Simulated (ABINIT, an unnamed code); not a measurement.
# Excitons of AlN (F-43m): kernels and approximations, part 3 of 3

Aim: follow the lowest exciton of AlN (F-43m) as the mesh is refined.

ABINIT 10.8.3.22 (patched build) and the unnamed code; PBE and many-body steps on it, plane waves. Known limits of the many-body steps: not at the basis limit; bindings not settled in the k mesh.

So far. Step 13 (Empty states on the mesh, 10×10×10 mesh, 18 bands): On this mesh the gap is 3.364 eV.

## (15) Window without empty bands

Level of this step: Bethe-Salpeter equation on PBE with a scissors shift, plane waves, norm-conserving pseudopotentials (ABINIT).

The input, run.abi:

```
acell 3*1.0 Angstrom
rprim 
  -0.000000000000 2.183993559600 2.183993559600
  2.183993559600 -0.000000000000 2.183993559600
  2.183993559600 2.183993559600 -0.000000000000
ntypat 2
znucl 13 7
natom 2
typat 1 2
xred 
  0.000000000000 0.000000000000 0.000000000000
  0.750000000000 0.750000000000 0.750000000000
pp_dirpath "pseudos"
pseudos "Al.upf, N.upf"
ecut 36
ngkpt 6 6 6
nshiftk 1
shiftk 0 0 0
kptopt 1
chksymbreak 0
istwfk *1
occopt 1
irdwfk 1
optdriver 99
bs_calctype 1
mbpt_sciss 0.949 eV
bs_loband 3
nband 4
bs_exchange_term 1
bs_coulomb_term 11
bs_coupling 0
bs_algorithm 1
bs_freq_mesh 0 8 0.05 eV
zcut 0.15 eV
ecuteps 4
ecutwfn 18
inclvkb 2
irdscr 1
indata_prefix "in"
outdata_prefix "out"
tmpdata_prefix "tmp"
```

Started as:

```sh
$ abinit run.abi > log
```

Numbers of over 12 decimals in the logs are rounded to 6 here.

Log:

```text
.Version 10.8.3.22 of ABINIT. v10.8.2 released Aug 2026.

 Symmetries : space group F-4 3 m (#216); Bravais cF (face-center cubic)
================================================================================
 Values of the parameters that define the memory need of the present run
     intxc =       0    ionmov =       0      iscf =       7    lmnmax =       6
     lnmax =       6     mgfft =      24  mpssoang =       3    mqgrid =    3001
     natom =       2  nloc_mem =       1    nspden =       1   nspinor =       1
    nsppol =       1      nsym =      24    n1xccc =    2501    ntypat =       2
    occopt =       1   xclevel =       2
-    mband =           4        mffmem =           1         mkmem =          16
       mpw =         531          nfft =       13824          nkpt =          16
================================================================================
  Rough estimation (10% accuracy) of disk space for files :
================================================================================

--------------------------------------------------------------------------------
------------- Echo of variables that govern the present computation ------------
--------------------------------------------------------------------------------
 -outvars: echo values of preprocessed input variables --------
            acell      1.8897261259E+00  1.8897261259E+00  1.8897261259E+00 Bohr

     bs_algorithm           1
     bs_freq_mesh      0.00000000E+00  2.93994577E-01  1.83746611E-03 Hartree
        bs_loband           3
      chksymbreak           0
             ecut      1.80000000E+01 Hartree
          ecuteps      4.00000000E+00 Hartree
          ecutwfn      1.80000000E+01 Hartree
-          fftalg         112
           irdscr           1
[...]
--- Pseudopotential description ------------------------------------------------
- Al Generated using ONCVPSP code by D. R. Hamann
- 13.00000   3.00000  171031                  znucl, zion, pspdat
12 -101130 2 -1 1876                          pspcod,pspxc,lmax,lloc,mmax
     nproj     2     2     2
  pspatm : epsatm=    4.08140545
         --- l  ekb(1:nproj) -->
[...]
pspatm: atomic psp has been read  and splines computed

- N Generated using ONCVPSP code by D. R. Hamann
-  7.00000   5.00000  171031                  znucl, zion, pspdat
12 -101130 1 -1 1058                          pspcod,pspxc,lmax,lloc,mmax
     nproj     2     2     0
  pspatm : epsatm=    5.20977870
         --- l  ekb(1:nproj) -->
             0    7.494509    0.636305
             1   -4.293905   -1.006988
 pspatm: atomic psp has been read  and splines computed

   7.43294732E+01                                ecore*ucvol(ha*bohr**3)
--------------------------------------------------------------------------------

 ==== K-mesh for the wavefunctions ====
 Number of points in the irreducible wedge :    16
 Reduced coordinates and weights :

     1)     0.00000000E+00  0.00000000E+00  0.00000000E+00       0.00463
     2)     1.66666667E-01  0.00000000E+00  0.00000000E+00       0.03704
     3)     3.33333333E-01  0.00000000E+00  0.00000000E+00       0.03704
[...]
Together with 24 symmetry operations and time-reversal symmetry
 yields   216 points in the full Brillouin Zone.

 ==== Q-mesh for the screening function ====
 Number of points in the irreducible wedge :    16
 Reduced coordinates and weights :

[...]
15)    -3.33333333E-01  3.33333333E-01  1.66666667E-01       0.11111
    16)    -3.33333333E-01  5.00000000E-01  1.66666667E-01       0.05556

 Together with 24 symmetry operations and time-reversal symmetry
 yields   216 points in the full Brillouin Zone.

--- !ERROR
message: |
    BSp%nbnds cannot be smaller than homo
    while BSp%nbnds = 4 and Dtset%nelect =     8.00

--- from the log ---
BSp%nbnds cannot be smaller than homo
    while BSp%nbnds = 4 and Dtset%nelect =     8.00
```

The run stopped with an error.

The program's words: BSp%nbnds cannot be smaller than homo while BSp%nbnds = 4 and Dtset%nelect =     8.00

The fault put into this input: window without empty bands.

## (16) The runs together

```tsv
run	mesh	transitions	broadening (eV)	direct gap (eV)	lowest state (eV)	binding (eV)	mesh cell's term (eV)	tallest peak (eV)	height
excitons	6×6×6	1296	0.15	5.141	4.561	0.580	0.567	6.50	11.1
triplet (no exchange term)	6×6×6	1296	0.15	5.141	4.539	0.602	0.567	-	-
beyond Tamm-Dancoff	6×6×6	864	0.15	5.141	4.560	0.581	0.567	6.45	10.9
RPA with local fields (no direct term)	6×6×6	1296	0.15	5.141	-	-	-	9.00	9.53
model screening	6×6×6	1296	0.15	5.141	-	-	0.541	6.50	11.5
denser, shifted k mesh (8×8×8)	8×8×8	3072	0.15	5.235	-	-	0.406	5.70	8.65
denser, shifted k mesh (10×10×10)	10×10×10	6000	0.15	5.201	-	-	0.325	6.10	8.92
```

## (17) What came out

* excitons: lowest state 4.561 eV (not settled in the k mesh)
* triplet (no exchange term): lowest state 4.539 eV (not settled in the k mesh)
* beyond Tamm-Dancoff: lowest state 4.560 eV (not settled in the k mesh)
* RPA with local fields (no direct term): tallest peak 9.0 eV
* model screening: tallest peak 6.5 eV
* denser, shifted k mesh (8×8×8): tallest peak 5.7 eV
* denser, shifted k mesh (10×10×10): tallest peak 6.1 eV

On the 6×6×6 mesh the lowest exciton lies at 4.561 eV, 0.580 eV below the direct gap; one cell of the mesh carries a screened Coulomb term of 0.57 eV, so this binding is not shown settled. The rigid shift leaves the direct gap −0.28 eV from the G0W0 value, so all exciton energies with it are off by about as much; bindings are little touched. Triplet (no exchange term), against «excitons (6×6×6)»: the lowest state moves by −0.022 eV (keys changed: bs_exchange_term and bs_freq_mesh). Triplets are dark. Beyond Tamm-Dancoff, against «excitons (6×6×6)»: the lowest state stays within 0.01 eV (keys changed: bs_loband, bs_coupling and bs_freq_mesh). RPA with local fields (no direct term), against «excitons (6×6×6)»: the tallest peak goes from 6.50 eV to 9.00 eV (keys changed: bs_coulomb_term, bs_algorithm, bs_haydock_niter and bs_haydock_tol). Model screening, against «excitons (6×6×6)»: the tallest peak stays (keys changed: bs_coulomb_term, bs_algorithm, irdscr, mdf_epsinf, irdden, bs_haydock_niter and bs_haydock_tol). Denser, shifted k mesh (8×8×8), against «model screening (6×6×6)»: the tallest peak goes from 6.50 eV to 5.70 eV (keys changed: ngkpt, shiftk, kptopt and ecuteps). Denser, shifted k mesh (10×10×10), against «denser, shifted k mesh (8×8×8)»: the tallest peak goes from 5.70 eV to 6.10 eV (keys changed: ngkpt). For «beyond Tamm-Dancoff» the program prints the energy to 0.01 eV alone, so further digits and smaller shifts mean nothing. A rigid shift treats all transitions alike. In the G0W0 table the openings from the upper filled bands to the empty bands at the same k run from +1.23 to +1.66 eV (median +1.37), where the shift is +0.95 eV, so peaks stand off by such differences. Lines within a few meV of each other can be one level split by numerical noise, or distinct levels. Screening is static and electronic alone, and only transitions inside the band window count.

[Paths, hosts, dates, memory and timing lines, banners, echoed tables and standing remarks are left out of the program output.]

[Logs are printed without paths, hosts, clocks, repeated set-up lines and the standing remarks that a program may print on its own settings, such as how far it seeks lower states.]

[Runs of the session that timed out or met a known fault of the program may be left out.]

[Hosts, paths, dates, database ids (printed as entryN), source tags and the programs' standing remarks are cut or masked in the printed files.]

[G0W0 gaps are taken among the corrected bands and points alone; a level outside them can change the order at an edge.]

[Where the unnamed code stands beside ABINIT at settings called matched, ABINIT's density can come from a denser mesh and the files from another edition; pairs whose starting gaps differed by over 0.03 eV were left out, so agreement reads better than it is.]
